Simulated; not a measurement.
# H6PbCNCl3 (Pm): a band-gap study from r2SCAN to G0W0 at the band limit, part 3 of 3

Wanted: the gap of H6PbCNCl3 (Pm) by functionals, hybrids and G0W0, carried to the basis limit, with what remains uncertain.

Density functionals, hybrids, G0W0, plane waves, PAW. Known limits of the many-body steps: not at the basis limit; no spin-orbit coupling; coarse k mesh.

So far. Step 10 (G0W0, 2×2×2 mesh, 892 empty bands, screening to 160 eV): Against the run with 2×2×2 mesh, 414 empty bands, screening to 96 eV, the gap moves by +0.15 eV.

In doubt: masses and optical values from hybrid runs of this build are listed as unsure (step 11), which bears on the screening that GW takes from such a start.

**11. G0W0@HSE06, 2×2×2 mesh, 414 empty bands, screening to 96 eV**

One-shot GW remembers its start. Another functional's orbitals and levels show by how much. Bands and cutoff differ from the step before, so it is read against an earlier run that matches them.

This step: G0W0 on HSE06, plane waves, PAW.

The input, input.yaml:

```yaml
crystal:
  lattice:
    - [5.752832, 0.0, 0.0]
    - [0.0, 5.764671, 0.0]
    - [-0.002604, 0.0, 5.855201]
  atoms:
    - { symbol: H, position: [0.879476, 0.5, 0.790423] }
    - { symbol: H, position: [0.813252, 0.344072, 0.047387] }
    - { symbol: H, position: [0.813252, 0.655928, 0.047387] }
    - { symbol: H, position: [0.229661, 0.354316, 0.978538] }
    - { symbol: H, position: [0.229661, 0.645684, 0.978538] }
    - { symbol: H, position: [0.170957, 0.5, 0.216412] }
    - { symbol: Pb, position: [0.473988, 0.0, 0.483874] }
    - { symbol: C, position: [0.894268, 0.5, 0.976848] }
    - { symbol: "N", position: [0.144932, 0.5, 0.040731] }
    - { symbol: Cl, position: [0.427891, 0.0, 0.975558] }
    - { symbol: Cl, position: [0.429192, 0.5, 0.520036] }
    - { symbol: Cl, position: [0.971826, 0.0, 0.43966] }
kpoints:
  mp_grid: { grid: [2, 2, 2] }
hamiltonian:
  xc: hse06
scf:
  occupations: { method: fixed }
gw:
  n_empty_bands: 414
  ecut_chi: 96
  qp_bands: [v4, c4]
  qp_kpoints: band_edges
  screening: { model: contour_deformation }
```

The run is started by

```bash
$ dft run input.yaml --threads 3 --pin off --max-ram 92160MiB --backend cuda --events-out ev --progress --plain --runs-dir out --devices 1 --max-vram 13GiB
```

Numbers of over 12 decimals in the logs are rounded to 6 here.

The log of the run:

```text
exact exchange: scf.exx.singularity resolves to wigner_seitz, which cuts the screened interaction at the faces of the exchange supercell's Wigner-Seitz cell, so that each pair interacts once, at the shortest of its separations (the periodic images that this leaves out come, for a point-like exchange hole, to about 0.001 eV on a filled level). The cut falls within the interaction's reach, and what an exchange supercel [...]
GPUs: using 1 of 1 available (devices: 1).
[...]
0    28      7.7917    -7.8462    -3.6569   -12.0223  0.7962     8.3167     8.3110  root
     0    29      8.2372    -6.2442    -3.4971   -10.1823  0.8095     8.6809     8.6782  root
[...]
7    26      4.5237    -7.3118    -3.3241   -11.1256  0.8198     5.0168     5.0134  root
     7    27      4.5506    -7.2497    -3.3288   -11.0723  0.8206     5.0477     5.0443  root
     7    28      4.7794    -7.4468    -3.3181   -11.2649  0.8203     5.2830     5.2795  root
     7    29      8.0780    -3.9193    -3.4390    -7.8056  0.8352     8.5281     8.5254  root
[key lines of the parts left out:]
Free energy (F): -15887.918444 eV
Fermi energy:    1.152507 eV
```

The job ended after 43 s (1 × NVIDIA H100 80GB HBM3 (shared by 6 runs) with 3 threads of AMD EPYC 7R13 (Zen 3), shared host; peak memory 1.7 GiB).

This step gave:

| Property | Result |
| --- | --- |
| bands summed | 439 |
| RPA ε∞ on this mesh (eigenvalues) | 3.501, 3.679, 3.981 |
| plane waves in the screening matrix | 437 |
| G0W0 gap on the mesh | 4.373 eV |
| k of the valence top | -0.5, -0.5, -0.5 |
| k of the conduction bottom | -0.5, -0.5, -0.5 |
| starting gap on the mesh | 3.371 eV |
| least direct G0W0 gap on the computed points | 4.373 eV |

Against the run with 2×2×2 mesh, 414 empty bands, screening to 96 eV on r2SCAN, the gap moves by +0.21 eV, while the start moved by +0.46 eV.

**12. G0W0@r2SCAN, 2×2×2 mesh, 414 empty bands, screening to 96 eV, plasmon pole**

A plasmon pole stands in for the full frequency dependence of the screening; this run shows what that costs in accuracy.

This step: G0W0 on r2SCAN, plane waves, PAW.

input.yaml: that of step 11 with these lines changed.

```diff
@@ -21,3 +21,3 @@
 hamiltonian:
-  xc: hse06
+  xc: r2scan
 scf:
@@ -29,2 +29,2 @@
   qp_kpoints: band_edges
-  screening: { model: contour_deformation }
+  screening: { model: godby_needs }
```

The log of the run:

```text
GPUs: using 1 of 1 available (devices: 1).
[...]
GPU FFT provider: cuFFT
GPU libraries: cuBLAS 13.8.2, cuFFT 12.4.0, cuSOLVER 12.3.4
Crystal: 12 atoms, lattice volume = 194.177 Å³
Basis set: ecut = 500 eV, 4961 PW (Γ), exchange–correlation on 180×180×180 points (64 copies of the dense FFT grid, shifted against one another)
Bands: 37, of which v1, the nominal top of the filled ones, is band 25 counted from 1 (24 counted from 0)
[...]
0    29      7.9601    -7.5743    -3.6703   -11.9707  0.8157     8.6906     8.6862  root
[...]
7    26      4.3595    -7.4594    -3.3838   -11.4479  0.8253     4.9669     4.9643  root
     7    27      4.3893    -7.3876    -3.3881   -11.3833  0.8260     4.9996     4.9969  root
     7    28      4.6241    -7.5994    -3.3749   -11.5821  0.8257     5.2346     5.2319  root
     7    29      7.7835    -4.1091    -3.5697    -8.3514  0.8424     8.4593     8.4560  root
[key lines of the parts left out:]
SCF converged after 7 iterations
Free energy (F): -15911.447651 eV
Fermi energy:    1.444790 eV
```

Wall time 14 s (1 × NVIDIA H100 80GB HBM3 (shared by 6 runs) with 3 threads); peak memory 1.9 GiB.

Numbers from this step:

| Item | Value |
| --- | --- |
| bands summed | 439 |
| plasmon-pole fit frequency | 18.84 eV |
| RPA ε∞ on this mesh (eigenvalues) | 3.934, 4.155, 4.539 |
| plane waves in the screening matrix | 437 |
| G0W0 gap on the mesh | 4.151 eV |
| k of the valence top | -0.5, -0.5, -0.5 |
| k of the conduction bottom | -0.5, -0.5, -0.5 |
| starting gap on the mesh | 2.915 eV |
| least direct G0W0 gap on the computed points | 4.151 eV |

Against the run with 2×2×2 mesh, 414 empty bands, screening to 96 eV, the gap moves by −0.014 eV.

**13. G0W0@r2SCAN, 2×2×2 mesh, 414 empty bands, screening to 96 eV, hard PAW files**

Other atomic data (hard PAW) test the pseudisation: the cutoff goes from 500 to 1000 eV and the valence electrons from 50 to 58, which opens shells that were frozen.

input.yaml: that of step 12 with these lines changed.

```diff
@@ -22,2 +22,3 @@
   xc: r2scan
+  pseudopotentials: { kind: paw, source: dft }
 scf:
@@ -29,2 +30,2 @@
   qp_kpoints: band_edges
-  screening: { model: godby_needs }
+  screening: { model: contour_deformation }
```

The log of the run:

```text
GPUs: using 1 of 1 available (devices: 1).
[...]
GPU FFT provider: cuFFT
GPU libraries: cuBLAS 13.8.2, cuFFT 12.4.0, cuSOLVER 12.3.4
Crystal: 12 atoms, lattice volume = 194.177 Å³
Basis set: ecut = 1000 eV, 13889 PW (Γ), exchange–correlation on 240×240×256 points (64 copies of the dense FFT grid, shifted against one another)
Bands: 41, of which v1, the nominal top of the filled ones, is band 29 counted from 1 (28 counted from 0)
[...]
0    33      8.3267    -7.4224    -3.7529   -11.7942  0.7843     8.9517     8.9455  root
[...]
7    30      4.7303    -7.5020    -3.4466   -11.4895  0.8039     5.2762     5.2712  root
     7    31      4.7599    -7.4292    -3.4527   -11.4237  0.8049     5.3067     5.3017  root
     7    32      4.9937    -7.6334    -3.4384   -11.6151  0.8044     5.5421     5.5370  root
     7    33      8.1506    -4.0956    -3.6007    -8.3320  0.8207     8.7933     8.7863  root
[key lines of the parts left out:]
SCF converged after 9 iterations
Free energy (F): -19295.422930 eV
Fermi energy:    1.805390 eV
```

Elapsed: 26 s, on 1 × NVIDIA H100 80GB HBM3 (shared by 6 runs) with 3 threads; peak memory 3 GiB.

This step gave:

| Property | Result |
| --- | --- |
| bands summed | 443 |
| RPA ε∞ on this mesh (eigenvalues) | 3.921, 4.140, 4.522 |
| plane waves in the screening matrix | 437 |
| G0W0 gap on the mesh | 4.136 eV |
| k of the valence top | -0.5, -0.5, -0.5 |
| k of the conduction bottom | -0.5, -0.5, -0.5 |
| starting gap on the mesh | 2.925 eV |
| least direct G0W0 gap on the computed points | 4.136 eV |

Against the run with 2×2×2 mesh, 414 empty bands, screening to 96 eV, the gap moves by −0.03 eV.

**14. G0W0@LDA, 2×2×2 mesh, 414 empty bands, screening to 96 eV**

This step: G0W0 on LDA, plane waves, PAW.

input.yaml: that of step 13 with these lines changed.

```diff
@@ -21,4 +21,3 @@
 hamiltonian:
-  xc: r2scan
-  pseudopotentials: { kind: paw, source: dft }
+  xc: lda
 scf:
```

The log of the run:

```text
GPUs: using 1 of 1 available (devices: 1).
[...]
GPU FFT provider: cuFFT
GPU libraries: cuBLAS 13.8.2, cuFFT 12.4.0, cuSOLVER 12.3.4
Crystal: 12 atoms, lattice volume = 194.177 Å³
Basis set: ecut = 420 eV, 3807 PW (Γ)
Bands: 37, of which v1, the nominal top of the filled ones, is band 25 counted from 1 (24 counted from 0)
Symmetry: 2 space group operations
[...]
k-points: 8
[...]
0    29      7.2621    -6.8441    -4.0067   -11.7130  0.7622     8.1492     8.1243  root
[...]
7    26      3.7025    -7.6880    -3.6866   -12.2322  0.7809     4.5778     4.5601  root
     7    27      3.7217    -7.5819    -3.7002   -12.1499  0.7821     4.6075     4.5894  root
     7    28      3.9471    -7.8584    -3.6753   -12.3991  0.7811     4.8305     4.8124  root
     7    29      7.0872    -4.1501    -3.9074    -8.9672  0.7984     8.0165     7.9968  root
[key lines of the parts left out:]
SCF converged after 8 iterations
Free energy (F): -15451.589085 eV
Fermi energy:    1.396699 eV
```

The job ended after 11 s (1 × NVIDIA H100 80GB HBM3 (shared by 6 runs) with 3 threads; peak memory 1.5 GiB).

This step gave:

```
bands summed                                 : 439
RPA ε∞ on this mesh (eigenvalues)            : 5.096, 5.485, 6.181
plane waves in the screening matrix          : 437
G0W0 gap on the mesh                         : 3.719 eV
k of the valence top                         : -0.5, -0.5, -0.5
k of the conduction bottom                   : -0.5, -0.5, -0.5
starting gap on the mesh                     : 2.306 eV
least direct G0W0 gap on the computed points : 3.719 eV
```

Against the run with 2×2×2 mesh, 414 empty bands, screening to 96 eV on HSE06, the gap moves by −0.65 eV, while the start moved by −1.07 eV.

**15. The ladder**

Times are wall times on 1 × NVIDIA H100 80GB HBM3 (shared by 6 runs) with 3 threads of AMD EPYC 7R13 (Zen 3), shared host, good to a factor of about two. G0W0 rows are gaps on the mesh, lowered by the amount that the mesh misses the start's edges, a rough step that assumes the same correction there.

```csv
level,gap (eV),least direct gap (eV),time
r2SCAN,2.94,2.95,6.6 s
LDA,2.37,2.38,4.3 s
r2SCAN+SOC,1.71,1.72,16 s
HSE06,3.32,3.33,42 s
PBE0,3.98,3.99,45 s
G0W0@r2SCAN (146 empty bands),4.04,-,18 s
G0W0@r2SCAN (414 empty bands),4.17,-,25 s
G0W0@r2SCAN (892 empty bands),4.32,-,25 s
G0W0@HSE06 (414 empty bands),4.32,-,43 s
"G0W0@r2SCAN (414 empty bands, plasmon pole)",4.15,-,14 s
"G0W0@r2SCAN (414 empty bands, hard PAW)",4.14,-,26 s
G0W0@LDA (414 empty bands),3.72,-,11 s
```

**16. Adding up the best estimate**

```
                                                                   term      eV  running total (eV)
                                             G0W0 on the mesh, top rung   4.316               4.316
to the limit, by a line in one over the bands through the two top rungs  +0.139               4.455
                                         spin-orbit change, from r2SCAN  −1.234               3.220
```

Changes that are not added in, each against a run with equal bands and cutoff:

| change | eV |
| --- | --- |
| start HSE06 | +0.21 |
| plasmon pole in place of full frequency | −0.01 |
| hard PAW files | −0.03 |
| start LDA | −0.45 |

**17. Summary of results**

| Item | Value |
| --- | --- |
| r2SCAN gap | 2.94 eV, indirect (only 6 meV under the direct gap) |
| HSE06 | 3.32 eV |
| PBE0 | 3.98 eV |
| G0W0, top rung on the mesh | 4.32 eV |
| best estimate, G0W0@r2SCAN with spin-orbit change | 3.22 eV |
| GW settings of the top rung | 2×2×2 mesh, 892 empty bands, screening to 160 eV |
| known limits | one-shot GW, static lattice; one k mesh, untested; coarse k mesh |

What this shows: The best estimate for G0W0@r2SCAN is 3.22 eV, indirect (only 13 meV under the direct gap) by r2SCAN+SOC, against 1.71 eV at the start (both with spin-orbit coupling). The pair of rungs below gives a limit −0.21 eV away. Of the changes left open the largest, −0.45 eV, comes from starting at LDA. Among the functionals PBE0 comes nearest: −0.47 eV from the estimate without its spin-orbit term (4.45 eV). The RPA ε∞ on the GW mesh averages 4.2 against 3.4 from perturbation theory, which takes a denser mesh of its own: the GW mesh overstates the screening, which tends to leave the correction low. A spin-orbit term this large, taken from DFT and added afterwards, is rough: it also changes the screening and the orbitals that GW builds on. All runs took 6.1 min, 44 % of it in G0W0. The 2×2×2 mesh is coarse for this cell (its supercell is 12 Å along the shortest edge). The RPA ε∞ on it, from the r2SCAN start, is 3.93, 4.15 and 4.53; such meshes misread the long-range screening, most where the gap is narrow.

[Paths, hosts, dates, memory and timing lines, banners, echoed tables and standing remarks are left out of the program output.]

[Logs are printed without paths, hosts, clocks, repeated set-up lines and the standing remarks that a program may print on its own settings, such as how far it seeks lower states.]

[Runs of the session that timed out or met a known fault of the program may be left out.]

[Cells called generated may have been cut or substituted from an entry of the Crystallography Open Database or the Materials Project.]

[Hosts, paths, dates, database ids (printed as entryN), source tags and the programs' standing remarks are cut or masked in the printed files.]
